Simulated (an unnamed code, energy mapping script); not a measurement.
# Spin model of FeSb from collinear orders

Aim: the exchange couplings of FeSb from the energies of a few collinear orders, and the ordering temperature that they give.

Main program and level: unnamed code; PBE; plane waves, collinear spin, no spin–orbit coupling.

Most raw output is cut from this account.

The database entry behind the starting cell differs from later determinations by our own check (0.1 to 0.3 % short, probably kX units), so it need not match the best structure at ambient conditions.

In doubt: warnings of the run leave room for a lower electronic state (steps 7, 9, 10), so energies may not be the lowest and differences between runs may mislead.

### Step 1. The starting structure

It takes space group P6_3/mmc (No. 194, hexagonal). Conventional cell: a = 4.060 Å, b = 4.060 Å, c = 5.130 Å, α = 90.00°, β = 90.00°, γ = 120.00°. Fe has 2 Fe at 2.56 Å and 6 Sb at 2.67 Å nearest. Sb has 6 Fe at 2.67 Å nearest. Farther neighbours are not listed.

No correction acts on the open shell here, which makes this the cheap baseline.

### Step 2. A first run with parallel moments

One run in the crystal's own cell, under PBE with U = 4.05 eV on Fe d, ortho-atomic projectors, shows which elements keep a moment. Transition or f elements with 0.3 μB or more enter the spin model; moments induced on other atoms do not.

File input.yaml:

```yaml
crystal:
  lattice:
    - [4.06, 0.0, 0.0]
    - [-2.03, 3.516063139, 0.0]
    - [0.0, 0.0, 5.13]
  atoms:
    - { symbol: Fe, position: [0.0, 0.0, 0.0], spin: 2.8 }
    - { symbol: Fe, position: [0.0, 0.0, 0.5], spin: 2.8 }
    - { symbol: Sb, position: [0.333333333, 0.666666667, 0.25] }
    - { symbol: Sb, position: [0.666666667, 0.333333333, 0.75] }
magnetization:
  spin_polarized: true
kpoints:
  mp_grid: { grid: [11, 11, 8] }
hamiltonian:
  xc: pbe
  hubbard:
    sites: [{ species: Fe, l: d, u_eff: 4.05 }]
    projectors: ortho-atomic
scf:
  occupations: { method: fermi_dirac, width: 0.1 }
output:
  eigenvalues: true
```

Command:

```bash
> dft run input.yaml --threads 4 --pin off --max-ram 8192MiB --backend cpu --events-out ev --progress --plain --runs-dir out
```

Run time: 3.7 min. Hardware: 4 threads of Arm Neoverse V2, shared host; peak memory 4.2 GiB; 14 min of CPU time.

Spin moment in the sphere by atom:

| atom | spin moment in the sphere (μB) |
| --- | --- |
| Fe1 | 2.61 |
| Fe2 | 2.61 |
| Sb3 | -0.11 |
| Sb4 | -0.11 |

The run ends ferromagnetic; Fe carries the moments.

### Step 3. Run 1 (parallel; cell A, 4 atoms)

Each cell gets its own parallel run on the same mesh, so that most of the mesh error cancels in the differences.

Edit input.yaml of step 2 so:

```diff
@@ -16,5 +16,2 @@
   xc: pbe
-  hubbard:
-    sites: [{ species: Fe, l: d, u_eff: 4.05 }]
-    projectors: ortho-atomic
 scf:
@@ -23 +20,5 @@
   eigenvalues: true
+  write_density: true
+  write_potential: true
+  elf: true
+  volumetric_format: npy
```

Run time: 9.4 s. Hardware: 4 threads; peak memory 0.64 GiB; 36 s of CPU time.

Spin moment in the sphere by atom:

| atom | spin moment in the sphere (μB) |
| --- | --- |
| Fe1 | 1.62 |
| Fe2 | 1.62 |
| Sb3 | -0.07 |
| Sb4 | -0.07 |

The run ends ferromagnetic.

Spin density in the ac plane at fractional y = 0.000, with atoms of Fe within 0.2 Å of it.

Ten even steps from '0' (0.0 e/Å³) to '9' (3.5 e/Å³), each cell a mean:
```
63000000000014
11000000000001
00000000000000
00000000000000
00000000000000
00000000000000
21000000000001
74000000000015
94000000000016
32000000000013
00000000000000
00000000000000
00000000000000
00000000000000
00000000000000
43000000000013
95000000000016
```
Columns run along a (4.1 Å), rows up along c (5.1 Å). Atoms in or near the plane, at fractional coordinates: Fe at (0.00, 0.00), Fe at (0.00, 0.50).

ELF in the ac plane at fractional y = 0.000, with atoms of Fe within 0.2 Å of it. It is the smooth field of the valence electrons, not physical close to the nuclei.

Values, 17 rows by 14 columns, each cell a mean:
```
0.77 0.63 0.33 0.18 0.25 0.32 0.33 0.33 0.33 0.31 0.20 0.21 0.45 0.68
0.51 0.40 0.21 0.18 0.32 0.39 0.39 0.38 0.39 0.38 0.25 0.17 0.27 0.44
0.24 0.20 0.19 0.29 0.43 0.45 0.40 0.38 0.42 0.45 0.39 0.26 0.18 0.21
0.27 0.28 0.33 0.42 0.49 0.46 0.38 0.37 0.41 0.47 0.47 0.39 0.30 0.27
0.25 0.26 0.31 0.41 0.49 0.46 0.38 0.37 0.41 0.47 0.47 0.38 0.28 0.26
0.27 0.22 0.18 0.26 0.41 0.44 0.40 0.38 0.42 0.44 0.36 0.23 0.18 0.23
0.55 0.43 0.22 0.17 0.30 0.38 0.38 0.37 0.38 0.37 0.24 0.17 0.30 0.48
0.80 0.66 0.36 0.19 0.24 0.31 0.32 0.32 0.32 0.30 0.20 0.22 0.48 0.71
0.85 0.71 0.39 0.20 0.23 0.30 0.31 0.30 0.31 0.29 0.19 0.23 0.52 0.76
0.65 0.52 0.27 0.17 0.28 0.35 0.36 0.35 0.36 0.34 0.22 0.18 0.36 0.57
0.35 0.27 0.17 0.21 0.37 0.42 0.40 0.39 0.41 0.42 0.31 0.19 0.19 0.30
0.23 0.22 0.26 0.37 0.47 0.45 0.39 0.37 0.41 0.47 0.44 0.34 0.23 0.22
0.30 0.31 0.36 0.44 0.50 0.46 0.38 0.36 0.41 0.48 0.49 0.42 0.34 0.30
0.22 0.20 0.23 0.34 0.45 0.45 0.39 0.38 0.42 0.46 0.42 0.30 0.20 0.21
0.38 0.29 0.17 0.20 0.36 0.42 0.40 0.39 0.41 0.41 0.30 0.18 0.20 0.32
0.71 0.57 0.30 0.18 0.26 0.34 0.35 0.34 0.35 0.33 0.21 0.19 0.40 0.62
0.86 0.72 0.40 0.20 0.23 0.30 0.30 0.30 0.31 0.29 0.19 0.24 0.53 0.77
```
Columns run along a (4.1 Å), rows up along c (5.1 Å). Atoms in or near the plane, at fractional coordinates: Fe at (0.00, 0.00), Fe at (0.00, 0.50).

### Step 4. Compensated +− start in cell A (4 atoms)

This order reverses 2 of the 2 neighbours at 2.56 Å and 0 of the 6 neighbours at 4.06 Å, counted for an average magnetic atom.

Edit input.yaml of step 3 so:

```diff
@@ -7,3 +7,3 @@
     - { symbol: Fe, position: [0.0, 0.0, 0.0], spin: 2.8 }
-    - { symbol: Fe, position: [0.0, 0.0, 0.5], spin: 2.8 }
+    - { symbol: Fe, position: [0.0, 0.0, 0.5], spin: -2.8 }
     - { symbol: Sb, position: [0.333333333, 0.666666667, 0.25] }
```

Run time: 25 s. Hardware: 4 threads; peak memory 0.76 GiB.

Spin moment in the sphere by atom:

| atom | spin moment in the sphere (μB) |
| --- | --- |
| Fe1 | -1.62 |
| Fe2 | -1.62 |
| Sb3 | 0.07 |
| Sb4 | 0.07 |

The run ends ferromagnetic, not as typed: a moment turned or collapsed in the SCF or in the program's search for a lower state.

Spin density in the ac plane at fractional y = 0.000, with atoms of Fe within 0.2 Å of it.

Ten even steps from '0' (-3.5 e/Å³) to '9' (0.0 e/Å³), each cell a mean:
```
36999999999985
88999999999998
99999999999999
99999999999999
99999999999999
99999999999999
78999999999998
25999999999984
05999999999983
67999999999986
99999999999999
99999999999999
99999999999999
99999999999999
99999999999999
56999999999986
04999999999983
```
Columns run along a (4.1 Å), rows up along c (5.1 Å). Atoms in or near the plane, at fractional coordinates: Fe at (0.00, 0.00), Fe at (0.00, 0.50).

ELF in the ac plane at fractional y = 0.000, with atoms of Fe within 0.2 Å of it. It is the smooth field of the valence electrons, not physical close to the nuclei.

Ten even steps from '0' (0.17) to '9' (0.86), each cell a mean:
```
86201222220047
53002333331013
10013433343100
11234432344311
11234432344311
10013333332000
53001332321014
97201222210047
97300121210058
75101222220025
21002333332001
00124432343200
12234432344322
00024433343100
31002333331002
75101222220036
97300111210158
```
Columns run along a (4.1 Å), rows up along c (5.1 Å). Atoms in or near the plane, at fractional coordinates: Fe at (0.00, 0.00), Fe at (0.00, 0.50).

### Step 5. Another try at this order

The input is changed once more, to see how this run answers a poor choice.

Edit input.yaml of step 4 so:

```diff
@@ -18,7 +18,6 @@
   occupations: { method: fermi_dirac, width: 0.1 }
+  max_iter: 60
 output:
   eigenvalues: true
-  write_density: true
-  write_potential: true
-  elf: true
-  volumetric_format: npy
+basis:
+  ecutwfc: "40 Ry/bohr"
```

Elapsed: 0.02 s, on 4 threads; peak memory 0.022 GiB.

The program refused the input before any cycle.

The program's message: “Error: YAML parse error: error: line 23 column 12: unknown unit factor `Ry/bohr`”

The change that led to it: basis.ecutwfc = "40 Ry/bohr".

### Step 6. Parallel start in cell B (8 atoms)

The parallel order again, as the reference for this cell.

File input.yaml:

```yaml
crystal:
  lattice:
    - [4.06, 0.0, 0.0]
    - [2.03, -3.516063139, -5.13]
    - [2.03, 3.516063139, -5.13]
  atoms:
    - { symbol: Fe, position: [0.0, 0.0, 0.0], spin: 2.8 }
    - { symbol: Fe, position: [0.5, 0.5, 0.5], spin: 2.8 }
    - { symbol: Fe, position: [0.25, 0.75, 0.75], spin: 2.8 }
    - { symbol: Fe, position: [0.75, 0.25, 0.25], spin: 2.8 }
    - { symbol: Sb, position: [0.125, 0.541666666, 0.208333334] }
    - { symbol: Sb, position: [0.625, 0.041666667, 0.708333333] }
    - { symbol: Sb, position: [0.875, 0.458333333, 0.791666666] }
    - { symbol: Sb, position: [0.375, 0.958333333, 0.291666666] }
magnetization:
  spin_polarized: true
kpoints:
  mp_grid: { grid: [10, 10, 10] }
hamiltonian:
  xc: pbe
scf:
  occupations: { method: fermi_dirac, width: 0.1 }
output:
  eigenvalues: true
```

Elapsed: 94 s, on 4 threads; peak memory 2.6 GiB; 6.2 min of CPU time.

The run ends ferromagnetic. For each magnetic atom its energy differs from the parallel run of the first cell by -0.24 meV, an error that one common reference would have brought in.

### Step 7. Run 4 (compensated +−+−; cell B, 8 atoms)

This order reverses 1 of the 2 neighbours at 2.56 Å and 4 of the 6 neighbours at 4.06 Å, counted for an average magnetic atom.

input.yaml, the sections that differ from step 6:

```yaml
crystal:
  lattice:
    - [4.06, 0.0, 0.0]
    - [2.03, -3.516063139, -5.13]
    - [2.03, 3.516063139, -5.13]
  atoms:
    - { symbol: Fe, position: [0.0, 0.0, 0.0], spin: 2.8 }
    - { symbol: Fe, position: [0.5, 0.5, 0.5], spin: -2.8 }
    - { symbol: Fe, position: [0.25, 0.75, 0.75], spin: 2.8 }
    - { symbol: Fe, position: [0.75, 0.25, 0.25], spin: -2.8 }
    - { symbol: Sb, position: [0.125, 0.541666666, 0.208333334] }
    - { symbol: Sb, position: [0.625, 0.041666667, 0.708333333] }
    - { symbol: Sb, position: [0.875, 0.458333333, 0.791666666] }
    - { symbol: Sb, position: [0.375, 0.958333333, 0.291666666] }
# magnetization, kpoints, hamiltonian, scf, output: as in step 6
```

It took 2.8 min on 4 threads; peak memory 2.7 GiB.

The run ends antiferromagnetic, 28.41 meV a magnetic atom above the parallel order of its cell (energies taken at zero occupation width, not the printed F).

### Step 8. Uncompensated +++− start in cell B (8 atoms)

This order reverses 1 of the 2 neighbours at 2.56 Å and 2 of the 6 neighbours at 4.06 Å, counted for an average magnetic atom.

Edit input.yaml of step 7 so:

```diff
@@ -7,3 +7,3 @@
     - { symbol: Fe, position: [0.0, 0.0, 0.0], spin: 2.8 }
-    - { symbol: Fe, position: [0.5, 0.5, 0.5], spin: -2.8 }
+    - { symbol: Fe, position: [0.5, 0.5, 0.5], spin: 2.8 }
     - { symbol: Fe, position: [0.25, 0.75, 0.75], spin: 2.8 }
```

Run time: 4.3 min. Hardware: 4 threads; peak memory 4 GiB.

The run ends ferromagnetic, not as typed: a moment turned or collapsed in the SCF or in the program's search for a lower state.

### Step 9. Run 6 (parallel; cell C, 8 atoms)

This run holds the same structure in another cell (b 6.542 → 5.130 Å, c 6.542 → 7.032 Å, α 65.0 → 90.0°, β 71.9 → 90.0°, γ 71.9 → 90.0°).

File input.yaml:

```yaml
crystal:
  lattice:
    - [-4.06, 0.0, 0.0]
    - [0.0, 0.0, -5.13]
    - [0.0, -7.032126278, 0.0]
  atoms:
    - { symbol: Fe, position: [0.5, 0.0, 0.5], spin: 2.8 }
    - { symbol: Fe, position: [0.0, 0.0, 0.0], spin: 2.8 }
    - { symbol: Fe, position: [0.5, 0.5, 0.5], spin: 2.8 }
    - { symbol: Fe, position: [0.0, 0.5, 0.0], spin: 2.8 }
    - { symbol: Sb, position: [0.500000001, 0.75, 0.166666666] }
    - { symbol: Sb, position: [0.0, 0.75, 0.666666666] }
    - { symbol: Sb, position: [0.0, 0.25, 0.333333334] }
    - { symbol: Sb, position: [0.499999999, 0.25, 0.833333334] }
magnetization:
  spin_polarized: true
kpoints:
  mp_grid: { grid: [10, 8, 6] }
hamiltonian:
  xc: pbe
scf:
  occupations: { method: fermi_dirac, width: 0.1 }
output:
  eigenvalues: true
```

Elapsed: 63 s, on 4 threads; peak memory 2 GiB; 4.1 min of CPU time.

The run ends ferromagnetic. For each magnetic atom its energy differs from the parallel run of the first cell by -0.40 meV, an error that one common reference would have brought in.

### Step 10. Compensated +−−+ start in cell C (8 atoms)

This order reverses 2 of the 2 neighbours at 2.56 Å and 4 of the 6 neighbours at 4.06 Å, counted for an average magnetic atom.

Edit input.yaml of step 9 so:

```diff
@@ -7,4 +7,4 @@
     - { symbol: Fe, position: [0.5, 0.0, 0.5], spin: 2.8 }
-    - { symbol: Fe, position: [0.0, 0.0, 0.0], spin: 2.8 }
-    - { symbol: Fe, position: [0.5, 0.5, 0.5], spin: 2.8 }
+    - { symbol: Fe, position: [0.0, 0.0, 0.0], spin: -2.8 }
+    - { symbol: Fe, position: [0.5, 0.5, 0.5], spin: -2.8 }
     - { symbol: Fe, position: [0.0, 0.5, 0.0], spin: 2.8 }
```

Run time: 80 s. Hardware: 4 threads; peak memory 2.8 GiB; 5.2 min of CPU time.

The run ends antiferromagnetic, 143.41 meV a magnetic atom above the parallel order of its cell (energies taken at zero occupation width, not the printed F).

### Step 11. Run 8 (compensated +−+−; cell C, 8 atoms)

This order reverses 0 of the 2 neighbours at 2.56 Å and 4 of the 6 neighbours at 4.06 Å, counted for an average magnetic atom.

Edit input.yaml of step 10 so:

```diff
@@ -8,4 +8,4 @@
     - { symbol: Fe, position: [0.0, 0.0, 0.0], spin: -2.8 }
-    - { symbol: Fe, position: [0.5, 0.5, 0.5], spin: -2.8 }
-    - { symbol: Fe, position: [0.0, 0.5, 0.0], spin: 2.8 }
+    - { symbol: Fe, position: [0.5, 0.5, 0.5], spin: 2.8 }
+    - { symbol: Fe, position: [0.0, 0.5, 0.0], spin: -2.8 }
     - { symbol: Sb, position: [0.500000001, 0.75, 0.166666666] }
```

The job ended after 43 s (4 threads; peak memory 1.9 GiB; 2.8 min of CPU time).

The run ends antiferromagnetic, 52.49 meV a magnetic atom below the parallel order of its cell (energies taken at zero occupation width, not the printed F).

### Step 12. The fit

Each energy difference is a sum of couplings weighted by the pairs that the order reverses. A few near shells are fitted to the differences by least squares. Energies are those extrapolated to zero occupation width, not the free energies F.

Energies from the parallel order of the same cell:

| order | atoms | energy (meV a magnetic atom) | moments (μB) | moments kept as typed | opposed neighbours at 2.56, 4.06 Å |
| --- | --- | --- | --- | --- | --- |
| parallel in cell A | 4 | 0.00 | 1.62 | yes | 0, 0 |
| compensated +− in cell A (typed; ended ferromagnetic) | 4 | 0.00 | 1.62 | no | 2, 0 |
| parallel in cell B | 8 | 0.00 | 1.62 | yes | 0, 0 |
| compensated +−+− in cell B | 8 | 28.41 | 1.77 | yes | 1, 4 |
| uncompensated +++− in cell B (typed; ended ferromagnetic) | 8 | 0.00 | 1.62 | no | 1, 2 |
| parallel in cell C | 8 | 0.00 | 1.62 | yes | 0, 0 |
| compensated +−−+ in cell C | 8 | 143.41 | 1.62 | yes | 2, 4 |
| compensated +−+− in cell C | 8 | -52.49 | 1.83 | yes | 0, 4 |

The Heisenberg fit (each pair counts twice, positive J is ferromagnetic):

| pair | distance (Å) | neighbours | J (meV) |
| --- | --- | --- | --- |
| Fe–Fe | 2.56 | 2 | 49.0 |
| Fe–Fe | 4.06 | 6 | -7.27 |

These orders cannot tell some unfitted shells from fitted ones: the value at 2.56 Å holds J(2.56) − 2 J(4.80) and the value at 4.06 Å holds J(4.06) + 2 J(4.80) + J(7.03); other unfitted shells add to the values wholly or in part.

Adding the shell at 5.13 Å gives 49, -6.6 and -4.3 meV, an exact solve that tests nothing.

The script's first fit took in one more shell; these couplings were computed anew from the same energies.

Limits of this fit: some orders lost their moments or signs, so no temperature is drawn from a model of fixed moments; 2 of the orders did not finish or lost their signs.

### Step 13. Outcome

| Quantity | Value |
| --- | --- |
| lowest order tried | compensated +−+− in cell C |
| largest fitted value (a combination of shells), Fe–Fe at 2.56 Å | 49.0 meV |

What this shows: Of the orders tried, FeSb prefers the order “compensated +−+− in cell C” under PBE, with 0 of 2 neighbours at 2.56 Å and 4 of 6 neighbours at 4.06 Å opposed. The largest fitted value is 49 meV, at 2.56 Å. It is a combination of shells that these orders cannot split, so neither its size nor its sign can be laid on that pair alone. The orders also reverse pairs at 4.80 and 5.13 Å, which are not fitted, so the fitted values hold their part too. With 3 differences for 2 couplings the fit misses by 11 meV at most, which is not small: farther shells, terms beyond the Heisenberg form or the mesh can cause that. Taking in the shell at 5.13 Å as well gives 49, -6.6 and -4.3 meV. The shorter fit, which has an equation to spare, is the one used. In the fitted orders moments change by up to 12 % against the parallel run of the same cell, so the mapping is rough. Orders that lost their signs are left out of the fit. Every order is gapless on its mesh at this level. In a metal exchange reaches farther, and a short model of fixed moments is less apt. Some orders lost their moments or signs, so a model of fixed moments fits this crystal badly and no temperature is given.

[Logs and program files are shortened in this print: banners, set-up blocks, solver, clock and traceback lines can be left out without a mark of their own.]

[Logs are printed without paths, hosts, clocks, repeated set-up lines and the standing remarks that a program may print on its own settings, such as how far it seeks lower states.]

[Hosts, paths, dates, database ids (printed as entryN), source tags and the programs' standing remarks are cut or masked in the printed files.]

[Where a cell is said to come from a database of computed structures, the database is the Materials Project.]
